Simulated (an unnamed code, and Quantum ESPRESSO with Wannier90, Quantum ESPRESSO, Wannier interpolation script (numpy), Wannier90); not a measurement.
# NbH in the unnamed code and in Quantum ESPRESSO with Wannier90

The same cell of NbH goes through two programs. Which numbers are robust?

Calculated with the unnamed code, and Quantum ESPRESSO with Wannier90; PBE, plane waves, spinors with spin–orbit coupling; Wannier interpolation.

This is a report of a sequence of runs, with most program output left out.

### Step 1. Set-up

The structure is tetragonal, space group I4/mmm (No. 139). The conventional cell has a = 3.214 Å, b = 3.214 Å, c = 3.969 Å, α = 90.00°, β = 90.00°, γ = 90.00°. Nb has 6 H at 1.98 to 2.27 Å nearest. Nearest to H lie 6 Nb at 1.98 to 2.27 Å. Farther neighbours are not listed.

The cell is taken from the Materials Project. The cell comes from a database of computed structures and need not be a phase that has been made.

### Step 2. SCF on spinors, the unnamed code

Without spin–orbit coupling the spin Hall conductivity of a non-magnetic crystal vanishes, so the run uses two-component states. It also sets the energy scale for the windows of the Wannier step. A path through the zone is solved too, as a test for the model.

Contents of input.yaml:

```yaml
crystal:
  lattice:
    - [-1.606964, 1.606964, 1.984301]
    - [1.606964, -1.606964, 1.984301]
    - [1.606964, 1.606964, -1.984301]
  atoms:
    - { symbol: Nb, position: [0.0, 0.0, 0.0] }
    - { symbol: H, position: [0.5, 0.5, 0.0] }
kpoints:
  mp_grid: { grid: [9, 9, 9] }
  band_path:
    path:
      - [0.0, 0.0, 0.0]
      - [0.0, 0.0, 0.5]
      - [0.25, 0.25, 0.25]
      - [0.0, 0.5, 0.0]
      - [0.0, 0.0, 0.0]
      - [0.5, 0.5, -0.5]
    npoints: 15
scf:
  occupations: { method: fermi_dirac, width: 0.05 }
  n_extra_bands: 16
  max_iter: 120
hamiltonian:
  xc: pbe
magnetization:
  noncollinear: true
  spin_orbit: true
output:
  write_bands: true
  eigenvalues: true
checkpoint:
  write: ck
```

Command:

```sh
$ dft run input.yaml --threads 2 --pin off --max-ram 6144MiB --backend cpu --events-out ev --progress --plain --runs-dir out
```

Elapsed: 4.9 s, on 2 threads of Arm Neoverse V2, shared host; peak memory 0.36 GiB.

Read from the output:

- Fermi energy: 16.92 eV

The run, held to time reversal, converged; its Fermi energy lies at 16.92 eV on this program's zero.

### Step 3. Wannier functions

The dense sums are done on a tight-binding model made from this coarse mesh. The frozen window covers the Fermi energy, where the model has to be best; the outer window reaches high to give the trial orbitals states to project on.

Trial orbitals: Nb 5s, Nb 5p, Nb 4d and H 1s (20 spinor functions). The windows are counted from the Fermi energy of the run before: outer to 48.0 eV above it, frozen to 3.0 eV.

input.yaml, the sections that differ from step 2:

```yaml
kpoints:
  mp_grid: { grid: [9, 9, 9] }
checkpoint:
  read: ck
output:
  wannier:
    kmesh: [6, 6, 6]
    projections:
      - { species: Nb, l: s, shell: 5 }
      - { species: Nb, l: p, shell: 5 }
      - { species: Nb, l: d, shell: 4 }
      - { species: H, l: s, shell: 1 }
    seedname: w
    disentanglement: { window: [7.18, 64.92], frozen_window: [7.18, 19.92] }
# crystal, scf, hamiltonian, magnetization: as in step 2
```

Run time: 19 s. Hardware: 2 threads; peak memory 0.76 GiB; 33 s of CPU time.

The run wrote the overlaps, projections and energies for the next step.

### Step 4. Sums over the zone

Now the model is summed over the zone. Several meshes show the convergence; the finer ones use the symmetry of the state to skip equivalent points.

A script picks the subspace from the projections, lowers the spread by a short descent, and takes spin and orbital operators from the orthonormalised projections. Pairs of states closer than 0.02 eV are damped in the spin and orbital sums (the key broadening serves the optics alone). Meshes are rounded to multiples of the Wannier mesh, and the results are averaged over the point group, which imposes its zeros and equalities. The tops of the windows are set anew from the energies on the Wannier mesh. 

Contents of berry.in:

```
seed = w
model = projections
fermi_energy = 16.91664
temperature = 100
threads = 2
electrons = 6
meshes = 30 30 30  72 72 72  102 102 102
reduce_mesh = true
outer_window = 7.18 64.32
frozen_window = 7.18 19.92
subspace_iterations = 15
spread_steps = 150
start = atomic
broadening = 0.1
bands_file = bands.tsv
path = 0 0 0  0 -0 0.5  0.25 0.25 0.25  0 0.5 -0  0 0 0  0.5 0.5 -0.5
check_window = 1.5
```

Command:

```sh
$ python berry.py berry.in
```

Run time: 63 s. Hardware: 2 threads; peak memory 0.82 GiB; 1.9 min of CPU time.

Counting electrons on the dense mesh moves the Fermi energy by +33 meV from the typed one; the mesh and smearing of the self-consistent run and the miss of the model all enter. All sums of the script use the moved value.

The model follows the run's bands within 1.5 eV of the Fermi energy to 12 meV r.m.s. and 57 meV at worst, inside the 50 and 400 meV that were set as limits.

On the meshes from coarse to fine the spin Hall component z:xy at 100 K reads -366, -369 and -370 (hbar/e) S/cm. The last step changes it by under 1 %, so at the Fermi energy the sum has settled for this model.

T = 100 K, mesh [102, 102, 102]. Spin Hall conductivity against shift of the Fermi energy, zero at the neutral filling; values in (hbar/e) S/cm:

```tsv
shift of the Fermi energy (eV)	z:xy	x:yz	y:zx
-1.50	-74.5	-93.2	-91.7
-1.40	-72.5	-111	-110
-1.35	-71.5	-158	-159
-1.25	-83.3	-93.8	-93.1
-1.20	-89.7	-92.5	-91.6
-1.10	-107	-105	-104
-1.00	-135	-127	-125
-0.95	-155	-142	-139
-0.85	-226	-185	-179
-0.75	-445	-267	-248
-0.70	-523	-352	-327
-0.60	-475	-630	-607
-0.55	-483	-723	-703
-0.45	-640	-810	-799
-0.35	-765	-869	-874
-0.30	-773	-858	-873
-0.20	-684	-830	-865
-0.10	-494	-751	-788
-0.05	-426	-669	-705
0.00	-370	-576	-612
0.05	-311	-474	-510
0.10	-250	-428	-462
0.20	-180	-351	-378
0.30	-171	-294	-310
0.35	-186	-266	-276
0.45	-240	-232	-241
0.55	-309	-209	-201
0.60	-402	-201	-190
0.70	-625	-255	-245
0.75	-590	-238	-227
0.85	-256	-195	-171
0.95	-162	-169	-139
1.00	-133	-160	-128
1.10	-97.8	-151	-118
1.20	-66	-154	-120
1.25	-50.4	-164	-134
1.35	-23.8	-260	-225
1.40	10.8	-406	-369
1.50	-20.8	-272	-237
```

### Step 5. The state with spin–orbit coupling, Quantum ESPRESSO

The second program starts from the same cell.

Contents of scf.in:

```
&control
  calculation = 'scf', prefix = 'w', outdir = './tmp', pseudo_dir = './pseudo'
/
&system
  ibrav = 0, nat = 2, ntyp = 2
  ecutwfc = 56
  occupations = 'smearing', smearing = 'gauss', degauss = 0.009996
  nbnd = 31
  noncolin = .true., lspinorb = .true.
/
&electrons
  conv_thr = 1e-09, mixing_beta = 0.4, mixing_mode = 'plain', electron_maxstep = 100
/
CELL_PARAMETERS angstrom
 -1.60696400 1.60696400 1.98430100
 1.60696400 -1.60696400 1.98430100
 1.60696400 1.60696400 -1.98430100
ATOMIC_SPECIES
 Nb 1.0 Nb.upf
 H 1.0 H.upf
ATOMIC_POSITIONS crystal
 Nb 0.00000000 0.00000000 0.00000000
 H 0.50000000 0.50000000 0.00000000
K_POINTS automatic
 9 9 9 0 0 0
```

Command:

```sh
$ OMP_NUM_THREADS=1 mpirun -n 2 pw.x -nk 2 -in scf.in > scf.out
```

Read from the output:

| Item | Value |
| --- | --- |
| Fermi energy | 17.10 eV |

The run, held to time reversal, converged; its Fermi energy lies at 17.10 eV on this program's zero.

### Step 6. Non-self-consistent run

This interface needs every point of a uniform mesh, without symmetry, and many empty states for the outer window.

Contents of nscf.in:

```
&control
  calculation = 'nscf', prefix = 'w', outdir = './tmp', pseudo_dir = './pseudo', verbosity = 'low'
/
&system
  ibrav = 0, nat = 2, ntyp = 2
  ecutwfc = 56
  occupations = 'smearing', smearing = 'gauss', degauss = 0.009996
  nbnd = 50
  noncolin = .true., lspinorb = .true.
  nosym = .true., noinv = .true.
/
&electrons
  conv_thr = 1e-09, mixing_beta = 0.4, mixing_mode = 'plain', electron_maxstep = 100, diago_full_acc = .true.
/
CELL_PARAMETERS angstrom
 -1.60696400 1.60696400 1.98430100
 1.60696400 -1.60696400 1.98430100
 1.60696400 1.60696400 -1.98430100
ATOMIC_SPECIES
 Nb 1.0 Nb.upf
 H 1.0 H.upf
ATOMIC_POSITIONS crystal
 Nb 0.00000000 0.00000000 0.00000000
 H 0.50000000 0.50000000 0.00000000
K_POINTS crystal
216
 0.0000000000 0.0000000000 0.0000000000 0.00462963
 0.0000000000 0.0000000000 0.1666666667 0.00462963
 0.0000000000 0.0000000000 0.3333333333 0.00462963
 ... (the rest of the uniform mesh)
```

Command:

```sh
$ OMP_NUM_THREADS=1 mpirun -n 2 pw.x -nk 2 -in nscf.in > nscf.out
```

### Step 7. The interface to Wannier90

Overlaps between neighbouring points give spreads and the position operator; the spin matrices serve the spin current.

Contents of pw2wan.in:

```
&inputpp
  outdir = './tmp', prefix = 'w', seedname = 'w'
  write_mmn = .true., write_amn = .true., write_spn = .true., spn_formatted = .true.
/
```

Command:

```sh
$ OMP_NUM_THREADS=1 mpirun -n 2 pw2wannier90.x -in pw2wan.in > pw2wannier90.out
```

### Step 8. Wannier90

The subspace is chosen for smoothness across the zone with the frozen states kept; with no localisation steps the functions are the projections of the trial orbitals on that subspace.

Contents of w.win:

```
num_wann = 20
num_bands = 42
exclude_bands = 1-8
dis_win_max = 53.48
dis_froz_max = 20.1
dis_num_iter = 40
dis_conv_tol = 1e-7
dis_mix_ratio = 0.8
num_iter = 0
conv_tol = 1e-6
conv_window = 4
num_print_cycles = 50
guiding_centres = true
spinors = true
spn_formatted = true
write_u_matrices = true
begin projections
f=0.000000,0.000000,0.000000:s;p;d
f=0.500000,0.500000,0.000000:s
end projections
begin unit_cell_cart
ang
 -1.60696400 1.60696400 1.98430100
 1.60696400 -1.60696400 1.98430100
 1.60696400 1.60696400 -1.98430100
end unit_cell_cart
begin atoms_frac
Nb 0.00000000 0.00000000 0.00000000
H 0.50000000 0.50000000 0.00000000
end atoms_frac
mp_grid = 6 6 6
begin kpoints
 0.0000000000 0.0000000000 0.0000000000
 0.0000000000 0.0000000000 0.1666666667
 0.0000000000 0.0000000000 0.3333333333
 ... (the rest of the uniform mesh)
end kpoints
```

Command:

```sh
$ OMP_NUM_THREADS=1 mpirun -n 2 wannier90.x w > wannier90.out
```

Wannier90's subspace iteration was stopped at its cap, which is common practice; the check of the interpolation is the first test of the model.

This step gave:

```yaml
gauge_invariant_spread: 19.36 Å²
diagonal_spread: 2.79e-4 Å²
off_diagonal_spread: 13.30 Å²
total_spread: 32.66 Å²
```

Interpolated by postw90 (geninterp) along a path through the zone, the model misses the run's bands near the Fermi energy by 18 meV r.m.s. (73 meV at most).

### Step 9. Interpolation on dense meshes

The same sums are made on Wannier90's model.

A script takes Wannier90's subspace and gauge as they are, with no iterations of its own, and reads the exact spin matrices. Pairs of states closer than 0.02 eV are damped in the spin and orbital sums (the key broadening serves the optics alone). Meshes are rounded to multiples of the Wannier mesh, and the results are averaged over the point group, which imposes its zeros and equalities. The key l_leaves_out drops the listed p shells from the orbital operator. 

Contents of berry.in:

```
seed = w
model = wannier90
reduce_mesh = true
fermi_energy = 17.09861
temperature = 100
threads = 2
electrons = 6
meshes = 30 30 30  72 72 72  102 102 102
outer_window = 7.32 53.48
frozen_window = 7.32 20.1
l_leaves_out = 2  # p shells of the metals
broadening = 0.1
```

Command:

```sh
$ python berry.py berry.in
```

Elapsed: 52 s, on 2 threads; peak memory 0.4 GiB.

Counting electrons on the dense mesh moves the Fermi energy by +36 meV from the typed one; the mesh and smearing of the self-consistent run and the miss of the model all enter. All sums of the script use the moved value.

The model follows the run's bands within 1.5 eV of the Fermi energy to 18 meV r.m.s. and 73 meV at worst, inside the 50 and 400 meV that were set as limits.

On the meshes from coarse to fine the spin Hall component z:xy at 100 K reads -369, -368 and -371 (hbar/e) S/cm. The last step changes it by under 1 %, so at the Fermi energy the sum has settled for this model.

### Step 10. The two chains compared

Potentials: PAW in the unnamed code, norm-conserving in Quantum ESPRESSO. Cutoffs 420 and 761.9 eV, self-consistent meshes 9×9×9 and 9×9×9, smearing 0.05 and 0.136 eV.

```tsv
quantity	unnamed code	Quantum ESPRESSO
spin Hall conductivity ((hbar/e) S/cm)	-370	-371
miss along the path near the Fermi energy, r.m.s. (eV)	0.01241	0.0175
```

The runs together, line y:zx. Table of spin Hall conductivity, y:zx by shift of the Fermi energy, zero at the neutral filling; values in (hbar/e) S/cm:

```tsv
shift of the Fermi energy (eV)	unnamed code	Quantum ESPRESSO
-1.50	-91.7	-91
-1.35	-159	-156
-1.20	-91.6	-91.8
-1.05	-113	-113
-0.95	-139	-138
-0.80	-207	-205
-0.65	-479	-465
-0.50	-749	-742
-0.35	-874	-897
-0.20	-865	-838
-0.05	-705	-713
0.00	-612	-634
0.05	-510	-534
0.20	-378	-392
0.35	-276	-281
0.50	-227	-210
0.65	-214	-222
0.80	-195	-201
0.95	-139	-130
1.05	-116	-112
1.20	-120	-118
1.35	-225	-257
1.50	-237	-217
```

### Step 11. By hand

The volume an atom is 10.25 Å³, and its cube root, d = 2.17 Å, serves as a length scale. One conductance quantum over that length gives (e²/h)/d = 3.874×10⁻⁵ S / 2.17×10⁻⁸ cm = 1785 S/cm. The computed -371 (ħ/e) × S/cm is -0.21 of that. For a sample with a resistivity of 50 μΩ cm (σ = 2×10⁴ S/cm, a value assumed for the example) the spin Hall angle, θ = (2e/ħ) σ_s/σ, would be 2 × -371/20000 = -3.7 %; authors who leave out the factor 2 quote half of that.

### Step 12. Outcome

- spin Hall conductivity, the unnamed code: -370 (hbar/e) S/cm
- spin Hall conductivity, Quantum ESPRESSO: -371 (hbar/e) S/cm

What this shows: The spin Hall conductivities, -370 and -371, differ by 0.27 % of the larger. Over the scan the two curves (y:zx) lie furthest apart at a shift of 1.35 eV (-225 against -257), which is 3.5 % of the larger curve's peak; it is a single point of the scan and may be an artefact of the mesh. Both models are summed by one script on like meshes, so this tests the states and the Wannier functions, not the sum. The spin operators differ too: projected for the unnamed code, exact for Quantum ESPRESSO. postw90, at 0 K, on coarse meshes and at the typed Fermi energy (-36 meV from the one used above), gives a spin Hall component z:xy of -402 on 24×24×24; sums at 0 K on such meshes scatter, so these are rough checks. Only the intrinsic part is computed; wherever there are carriers, scattering adds side-jump and skew parts of either sign. The cell comes from a database of computed structures and need not be a phase that has been made.

[Logs and program files are shortened in this print: banners, set-up blocks, solver, clock and traceback lines can be left out without a mark of their own.]

[Logs are printed without paths, hosts, clocks, repeated set-up lines and the standing remarks that a program may print on its own settings, such as how far it seeks lower states.]

[Hosts, paths, dates, database ids (printed as entryN), source tags and the programs' standing remarks are cut or masked in the printed files.]

[Where a cell is said to come from a database of computed structures, the database is the Materials Project.]

[Lattice constants of own cells that a recipe calls measured were typed without a cited source.]

[This study's Quantum ESPRESSO runs used version 7.5.]
